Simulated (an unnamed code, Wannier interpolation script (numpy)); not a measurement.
## CoO: Hall response at cheaper and tighter settings

Cheaper and tighter settings are run for CoO. Which results move, and what do they cost?

Method: PBE, plane waves, spinors with spin–orbit coupling; Wannier interpolation on the unnamed code's states.

This is a report of a sequence of runs, with most program output left out.

### Step 1. Starting point

It takes space group Fm-3m (No. 225, cubic). The conventional cell has a = 4.263 Å, b = 4.263 Å, c = 4.263 Å, α = 90.00°, β = 90.00°, γ = 90.00°. Nearest to Co lie 6 O at 2.13 Å. O has 6 Co at 2.13 Å nearest. Farther neighbours and most contacts between anions are not listed.

The cell is taken from the Crystallography Open Database. 

### Step 2. SCF on spinors, the unnamed code

Without spin–orbit coupling the anomalous Hall conductivity of a collinear magnet vanishes, so the run uses two-component states. It also sets the energy scale for the windows of the Wannier step. With the coupling on, the direction of the moments lowers the symmetry and decides which components may be finite. A path through the zone is solved too, as a test for the model.

Starting order: parallel moments, majority spin along (0.00, 0.00, 1.00).

Contents of input.yaml:

```yaml
crystal:
  lattice:
    - [0.0, 2.1315, 2.1315]
    - [2.1315, 0.0, 2.1315]
    - [2.1315, 2.1315, 0.0]
  atoms:
    - { symbol: Co, position: [0.0, 0.0, 0.0], spin: 3.0, spin_axis: [0.0, 0.0, 1.0] }
    - { symbol: O, position: [0.5, 0.5, 0.5] }
kpoints:
  mp_grid: { grid: [7, 7, 7] }
  band_path:
    path:
      - [0.0, 0.0, 0.0]
      - [0.5, 0.0, 0.5]
      - [0.625, 0.25, 0.625]
      - [0.375, 0.375, 0.75]
      - [0.0, 0.0, 0.0]
      - [0.5, 0.5, 0.5]
    npoints: 15
scf:
  occupations: { method: fermi_dirac, width: 0.05 }
  n_extra_bands: 7
  max_iter: 120
hamiltonian:
  xc: pbe
  pseudopotentials: { kind: nc_fr }
magnetization:
  noncollinear: true
  spin_orbit: true
basis:
  ecutwfc: 910.0
output:
  write_bands: true
  eigenvalues: true
checkpoint:
  write: ck
```

The run is started by

```sh
$ dft run input.yaml --threads 2 --pin off --max-ram 5120MiB --backend cpu --events-out ev --progress --plain --runs-dir out
```

Elapsed: 17 s, on 2 threads of Arm Neoverse V2, shared host; peak memory 0.38 GiB.

Numbers from this step:

```yaml
fermi_energy: 14.13 eV
magnetization: 2.978 μB
```

The run ends ferromagnetic, in the typed pattern.

The cutoff lies under the one recommended for these potentials, to save time; total energies need not be converged at it.

### Step 3. The Wannier set

Hall sums need up to millions of k-points, far too many to solve directly. Wannier functions carry the Hamiltonian from a coarse mesh to any point. States in the frozen window are kept exactly on the mesh, and the wide outer window gives the s and p orbitals states to project on.

Trial orbitals: Co 4s, Co 3d, O 2s and O 2p (20 spinor functions). The windows are counted from the Fermi energy of the run before: outer to 13.9 eV above it, frozen to 1.1 eV.

input.yaml, the sections that differ from step 2:

```yaml
kpoints:
  mp_grid: { grid: [7, 7, 7] }
checkpoint:
  read: ck
  post_process_only: true
output:
  wannier:
    kmesh: [5, 5, 5]
    projections:
      - { species: Co, l: s, shell: 4 }
      - { species: Co, l: d, shell: 3 }
      - { species: O, l: s, shell: 2 }
      - { species: O, l: p, shell: 2 }
    seedname: w
    disentanglement:
      window: [-6.23, 28.06]
      frozen_window: [-6.23, 15.21]
      conv_tol: 1.0e-07
      mix: 1.0
    minimise: true
    conv_tol: 1.0e-05
    max_iter: 1500
    write_tb: true
    ahc: { kmesh: [20, 20, 20], sigma_tolerance_s_per_cm: 10.0 }
# crystal, scf, hamiltonian, magnetization, basis: as in step 2
```

Elapsed: 35 s, on 2 threads; peak memory 0.47 GiB; 68 s of CPU time.

Numbers from this step:

```yaml
gauge_invariant_spread: 10.49 Å²
total_spread: 11.77 Å²
line_searches_of_the_spread: 41
subspace_iterations: 26
mean_miss_of_frozen_states_between_mesh_points: 0.001407 eV
```

The run warns that some states missed the solver's threshold; the test on the path below shows whether that reached the model.

### Step 4. Berry-phase sums

Now the model is summed over the zone. Several meshes show the convergence; the finer ones use the symmetry of the state to skip equivalent points.

A script picks the subspace from the projections, lowers the spread by a short descent, and takes spin and orbital operators from the orthonormalised projections. Pairs of states closer than 0.02 eV are damped in the spin and orbital sums (the key broadening serves the optics alone). Meshes are rounded to multiples of the Wannier mesh, and the results are averaged over the point group, which imposes its zeros and equalities. The tops of the windows are set anew from the energies on the Wannier mesh. Vectors are given as (σ_yz, σ_zx, σ_xy). The axis is that of the majority spin, which the programs print as a positive magnetization (up less down electrons); the magnetic moment of electrons points against their spin, so papers that count along it give the other sign.

Contents of berry.in:

```
seed = w
model = projections
fermi_energy = 14.13232
temperature = 200
threads = 2
electrons = 15
moments = -0.000 0.000 2.540  -0.000 -0.000 0.658
meshes = 25 25 25  55 55 55  85 85 85
reduce_mesh = true
outer_window = -6.23 27.79
frozen_window = -6.23 15.46
subspace_iterations = 15
spread_steps = 150
start = atomic
broadening = 0.2
plane = -0.5 -0.0 -0.5  1 0 0  0 0 1
plane_points = 61
node_window = 0.2
node_mesh = 14
tight_binding_limit = true
bands_file = bands.tsv
path = 0 0 0  0.5 0 0.5  0.625 0.25 0.625  0.375 0.375 0.75  0 0 0  0.5 0.5 0.5
check_window = 1.33
```

The run is started by

```sh
$ python berry.py berry.in
```

Run time: 40 s. Hardware: 2 threads; peak memory 0.22 GiB.

The model follows the run's bands within 1.33 eV of the Fermi energy to 15 meV r.m.s. and 82 meV at worst, inside the 50 and 400 meV that were set as limits.

On the meshes from coarse to fine the Hall conductivity along the spin axis at 200 K reads -927, -927 and -925 S/cm. The last step changes it by under 1 %, so at the Fermi energy the sum has settled for this model.

On the meshes from coarse to fine the spin Hall component z:xy at 200 K reads -468, -468 and -468 (hbar/e) S/cm. The last step changes it by under 1 %, so at the Fermi energy the sum has settled for this model.

T = 200 K, mesh [85, 85, 85]; the frozen window ends at +1.3 eV, and values beyond are untested. Table of anomalous Hall conductivity, xy by shift of the Fermi energy, zero at the neutral filling:

shift of the Fermi energy (eV), anomalous Hall conductivity, xy (S/cm) and a bar from the least value:
```
    -1.50        -14 ##########################
    -1.40         -3 ##########################
    -1.35         12 ##########################
    -1.25         17 ###########################
    -1.20          6 ##########################
    -1.10         18 ###########################
    -1.00         63 ############################
    -0.95         39 ###########################
    -0.85        -23 #########################
    -0.75        -55 ########################
    -0.70        -60 ########################
    -0.60        -27 #########################
    -0.55        -15 ##########################
    -0.45         52 ############################
    -0.35        125 ##############################
    -0.30        141 ##############################
    -0.20       -151 ######################
    -0.10       -400 ###############
    -0.05       -634 ########
     0.00       -925 
     0.05       -894 #
     0.10       -787 ####
     0.20        -89 ########################
     0.30         22 ###########################
     0.35         26 ###########################
     0.45         32 ###########################
     0.55         40 ###########################
     0.60         40 ###########################
     0.70         47 ###########################
     0.75         69 ############################
     0.85         79 ############################
     0.95         85 ############################
     1.00        122 #############################
     1.10        105 #############################
     1.20         60 ############################
     1.25        112 #############################
     1.35         42 ###########################
     1.40         58 ############################
     1.50         13 ##########################
```

T = 200 K, mesh [85, 85, 85]; the frozen window ends at +1.3 eV, and values beyond are untested. Table of spin Hall conductivity, z:xy by shift of the Fermi energy, zero at the neutral filling:

```csv
shift of the Fermi energy (eV),"spin Hall conductivity, z:xy ((hbar/e) S/cm)"
-1.50,-24.9
-1.35,-34.5
-1.20,-23.9
-1.05,26.6
-0.95,21.5
-0.80,-1.4
-0.65,-8.2
-0.50,20.1
-0.35,64.9
-0.20,-15.2
-0.05,-331
0.00,-468
0.05,-454
0.20,-52.2
0.35,4.3
0.50,8.3
0.65,13
0.80,17.1
0.95,26
1.05,38.6
1.20,11.7
1.35,3.8
1.50,-5.4
```

### Step 5. The state with spin–orbit coupling, the unnamed code

The chain is run anew with the cutoff, the self-consistent mesh and the Wannier mesh raised together, so their effects aren't told apart.

Starting order: parallel moments, majority spin along (0.00, 0.00, 1.00).

input.yaml, the sections that differ from step 3:

```yaml
kpoints:
  mp_grid: { grid: [8, 8, 8] }
  band_path:
    path:
      - [0.0, 0.0, 0.0]
      - [0.5, 0.0, 0.5]
      - [0.625, 0.25, 0.625]
      - [0.375, 0.375, 0.75]
      - [0.0, 0.0, 0.0]
      - [0.5, 0.5, 0.5]
    npoints: 15
basis:
  ecutwfc: 1040.0
output:
  write_bands: true
  eigenvalues: true
checkpoint:
  write: ck
# crystal, scf, hamiltonian, magnetization: as in step 3
```

The run is started by

```sh
$ dft run input.yaml --threads 2 --pin off --max-ram 5120MiB --backend cpu --events-out ev --progress --plain --runs-dir out
```

Elapsed: 23 s, on 2 threads; peak memory 0.45 GiB.

Read from the output:

```yaml
fermi_energy: 14.14 eV
magnetization: 2.970 μB
```

The run ends ferromagnetic, in the typed pattern.

Against the run before, the free energy moves by -441 meV an atom.

### Step 6. The Wannier set

The Wannier step is made anew for this run.

Trial orbitals: Co 4s, Co 3d, O 2s and O 2p (20 spinor functions). The windows are counted from the Fermi energy of the run before: outer to 13.9 eV above it, frozen to 1.1 eV.

input.yaml, the sections that differ from step 5:

```yaml
kpoints:
  mp_grid: { grid: [8, 8, 8] }
checkpoint:
  read: ck
  post_process_only: true
output:
  wannier:
    kmesh: [6, 6, 6]
    projections:
      - { species: Co, l: s, shell: 4 }
      - { species: Co, l: d, shell: 3 }
      - { species: O, l: s, shell: 2 }
      - { species: O, l: p, shell: 2 }
    seedname: w
    disentanglement:
      window: [-6.23, 28.06]
      frozen_window: [-6.23, 15.22]
      conv_tol: 1.0e-07
      mix: 1.0
    minimise: true
    conv_tol: 1.0e-05
    max_iter: 1500
    write_tb: true
    ahc: { kmesh: [18, 18, 18], sigma_tolerance_s_per_cm: 50.0 }
# crystal, scf, hamiltonian, magnetization, basis: as in step 5
```

Wall time 42 s (2 threads); peak memory 0.74 GiB.

Read from the output:

| Item | Value |
| --- | --- |
| gauge-invariant spread | 10.72 Å² |
| total spread | 12.02 Å² |
| line searches of the spread | 27 |
| subspace iterations | 27 |
| mean miss of frozen states between mesh points | 8.78e-4 eV |

The run warns that some states missed the solver's threshold; the test on the path below shows whether that reached the model.

### Step 7. Interpolation on dense meshes

The script again builds its own model from the overlaps and sums it.

Contents of berry.in:

```
seed = w
model = projections
fermi_energy = 14.13594
temperature = 200
threads = 2
electrons = 15
moments = 0.000 0.000 2.537  -0.000 -0.000 0.653
meshes = 24 24 24  54 54 54  84 84 84
reduce_mesh = true
outer_window = -6.23 28.00
frozen_window = -6.23 15.47
subspace_iterations = 15
spread_steps = 150
start = atomic
broadening = 0.2
plane = -0.0 -0.5 -0.5  0 1 0  0 0 1
plane_points = 61
node_window = 0.2
node_mesh = 14
tight_binding_limit = true
bands_file = bands.tsv
path = 0 0 0  0.5 0 0.5  0.625 0.25 0.625  0.375 0.375 0.75  0 0 0  0.5 0.5 0.5
check_window = 1.33
```

The run is started by

```sh
$ python berry.py berry.in
```

It took 44 s on 2 threads; peak memory 0.36 GiB; 77 s of CPU time.

The model follows the run's bands within 1.33 eV of the Fermi energy to 5.3 meV r.m.s. and 47 meV at worst, inside the 50 and 400 meV that were set as limits.

On the meshes from coarse to fine the Hall conductivity along the spin axis at 200 K reads -945, -945 and -946 S/cm. The last step changes it by under 1 %, so at the Fermi energy the sum has settled for this model.

On the meshes from coarse to fine the spin Hall component z:xy at 200 K reads -476, -476 and -476 (hbar/e) S/cm. The last step changes it by under 1 %, so at the Fermi energy the sum has settled for this model.

### Step 8. The state with spin–orbit coupling, the unnamed code

Starting order: parallel moments, majority spin along (0.00, 0.00, 1.00).

input.yaml, the sections that differ from step 6:

```yaml
kpoints:
  mp_grid: { grid: [11, 11, 11] }
  band_path:
    path:
      - [0.0, 0.0, 0.0]
      - [0.5, 0.0, 0.5]
      - [0.625, 0.25, 0.625]
      - [0.375, 0.375, 0.75]
      - [0.0, 0.0, 0.0]
      - [0.5, 0.5, 0.5]
    npoints: 15
basis:
  ecutwfc: 1310.0
output:
  write_bands: true
  eigenvalues: true
checkpoint:
  write: ck
# crystal, scf, hamiltonian, magnetization: as in step 6
```

The run is started by

```sh
$ dft run input.yaml --threads 2 --pin off --max-ram 5120MiB --backend cpu --events-out ev --progress --plain --runs-dir out
```

It took 49 s on 2 threads; peak memory 0.73 GiB; 98 s of CPU time.

Numbers from this step:

| Item | Value |
| --- | --- |
| Fermi energy | 14.14 eV |
| magnetization | 2.979 μB |

The run ends ferromagnetic, in the typed pattern.

Against the run before, the free energy moves by -63 meV an atom.

### Step 9. Wannier functions

Trial orbitals: Co 4s, Co 3d, O 2s and O 2p (20 spinor functions). The windows are counted from the Fermi energy of the run before: outer to 13.9 eV above it, frozen to 1.1 eV.

input.yaml, the sections that differ from step 8:

```yaml
kpoints:
  mp_grid: { grid: [11, 11, 11] }
checkpoint:
  read: ck
  post_process_only: true
output:
  wannier:
    kmesh: [7, 7, 7]
    projections:
      - { species: Co, l: s, shell: 4 }
      - { species: Co, l: d, shell: 3 }
      - { species: O, l: s, shell: 2 }
      - { species: O, l: p, shell: 2 }
    seedname: w
    disentanglement:
      window: [-6.22, 28.06]
      frozen_window: [-6.22, 15.22]
      conv_tol: 1.0e-07
      mix: 0.5
    minimise: true
    conv_tol: 1.0e-05
    max_iter: 1500
    write_tb: true
    ahc: { kmesh: [21, 21, 21], sigma_tolerance_s_per_cm: 25.0 }
# crystal, scf, hamiltonian, magnetization, basis: as in step 8
```

It took 83 s on 2 threads; peak memory 1.4 GiB.

This step gave:

```
gauge-invariant spread                         : 10.96 Å²
total spread                                   : 12.30 Å²
line searches of the spread                    : 25
subspace iterations                            : 30
mean miss of frozen states between mesh points : 4.48e-4 eV
```

The run warns that some states missed the solver's threshold; the test on the path below shows whether that reached the model.

### Step 10. Berry-phase sums

Contents of berry.in:

```
seed = w
model = projections
fermi_energy = 14.13583
temperature = 200
threads = 2
electrons = 15
moments = -0.000 -0.000 2.543  -0.000 0.000 0.655
meshes = 28 28 28  56 56 56  84 84 84
reduce_mesh = true
outer_window = -6.22 27.59
frozen_window = -6.22 15.47
subspace_iterations = 15
spread_steps = 150
start = atomic
broadening = 0.05
plane = -0.0 -0.5 -0.5  0 1 0  0 0 1
plane_points = 61
node_window = 0.2
node_mesh = 14
tight_binding_limit = true
bands_file = bands.tsv
path = 0 0 0  0.5 0 0.5  0.625 0.25 0.625  0.375 0.375 0.75  0 0 0  0.5 0.5 0.5
check_window = 1.33
```

The run is started by

```sh
$ python berry.py berry.in
```

The job ended after 57 s (2 threads; peak memory 0.36 GiB; 98 s of CPU time).

The model follows the run's bands within 1.33 eV of the Fermi energy to 4.7 meV r.m.s. and 27 meV at worst, inside the 50 and 400 meV that were set as limits.

On the meshes from coarse to fine the Hall conductivity along the spin axis at 200 K reads -944, -943 and -943 S/cm. The last step changes it by under 1 %, so at the Fermi energy the sum has settled for this model.

On the meshes from coarse to fine the spin Hall component z:xy at 200 K reads -475, -475 and -475 (hbar/e) S/cm. The last step changes it by under 1 %, so at the Fermi energy the sum has settled for this model.

### Step 11. Trends

```
                                 run  Hall conductivity along the spin axis (S/cm)  Nernst conductivity along the spin axis (A/(m K))  spin Hall conductivity ((hbar/e) S/cm)  miss along the path near the Fermi energy, r.m.s. (eV)  core-minutes
    910 eV, SCF 7×7×7, Wannier 5×5×5                                          -925                                               1.34                                    -468                                                  0.0147           3.1
   1040 eV, SCF 8×8×8, Wannier 6×6×6                                          -946                                                1.9                                    -476                                                 0.00533           3.6
1310 eV, SCF 11×11×11, Wannier 7×7×7                                          -943                                               1.83                                    -475                                                 0.00470           6.3
```

The runs together. Anomalous Hall conductivity against shift of the Fermi energy, zero at the neutral filling:

```csv
shift of the Fermi energy (eV),"910 eV, SCF 7×7×7, Wannier 5×5×5 (S/cm)","1040 eV, SCF 8×8×8, Wannier 6×6×6 (S/cm)","1310 eV, SCF 11×11×11, Wannier 7×7×7 (S/cm)"
-1.50,-14.3,2.9,-1.9
-1.35,12.4,9.4,11.9
-1.20,6.3,-7.6,-8.6
-1.05,82.8,59.8,71.9
-0.95,38.9,48.5,50.6
-0.80,-56.4,-31.4,-9.9
-0.65,-41.8,-39,-16.5
-0.50,17.5,2.9,0.5
-0.35,125,206,139
-0.20,-151,-78.3,-120
-0.05,-634,-618,-620
0.00,-925,-946,-943
0.05,-894,-954,-947
0.20,-88.7,-54.3,-54.4
0.35,25.8,25.5,29
0.50,37.1,35.5,38.6
0.65,50.8,43.4,45.3
0.80,56.5,64,80.8
0.95,85.2,79.7,83.1
1.05,204,264,181
1.20,59.6,56.1,58.5
1.35,41.8,54.9,77.5
1.50,12.7,-4.5,20.2
```

### Step 12. Summary of results

| Item | Value |
| --- | --- |
| Hall conductivity along the spin axis, 910 eV, SCF 7×7×7, Wannier 5×5×5 | -925 S/cm |
| Hall conductivity along the spin axis, 1040 eV, SCF 8×8×8, Wannier 6×6×6 | -946 S/cm |
| Hall conductivity along the spin axis, 1310 eV, SCF 11×11×11, Wannier 7×7×7 | -943 S/cm |

**Reading.** From the first to the last of the runs compared the Hall conductivity along the spin axis goes from -925 to -943 S/cm, at 2.1 times the cost; the last two runs agree within 1 %. The spin Hall value goes -468 → -476 → -475. The net moment goes 2.98 → 2.97 → 2.98 μB, and the miss along the path 15 → 5.3 → 4.7 meV. Only the intrinsic part is computed; wherever there are carriers, scattering adds side-jump and skew parts of either sign. The typed magnetic state was kept; it was not shown to be the lowest, and a real sample may order otherwise. Without a Hubbard U, semilocal functionals describe the d shells of such compounds poorly.

[Logs and program files are shortened in this print: banners, set-up blocks, solver, clock and traceback lines can be left out without a mark of their own.]

[Logs are printed without paths, hosts, clocks, repeated set-up lines and the standing remarks that a program may print on its own settings, such as how far it seeks lower states.]

[Hosts, paths, dates, database ids (printed as entryN), source tags and the programs' standing remarks are cut or masked in the printed files.]

[Where a cell is said to come from a database of computed structures, the database is the Materials Project.]

[Lattice constants of own cells that a recipe calls measured were typed without a cited source.]
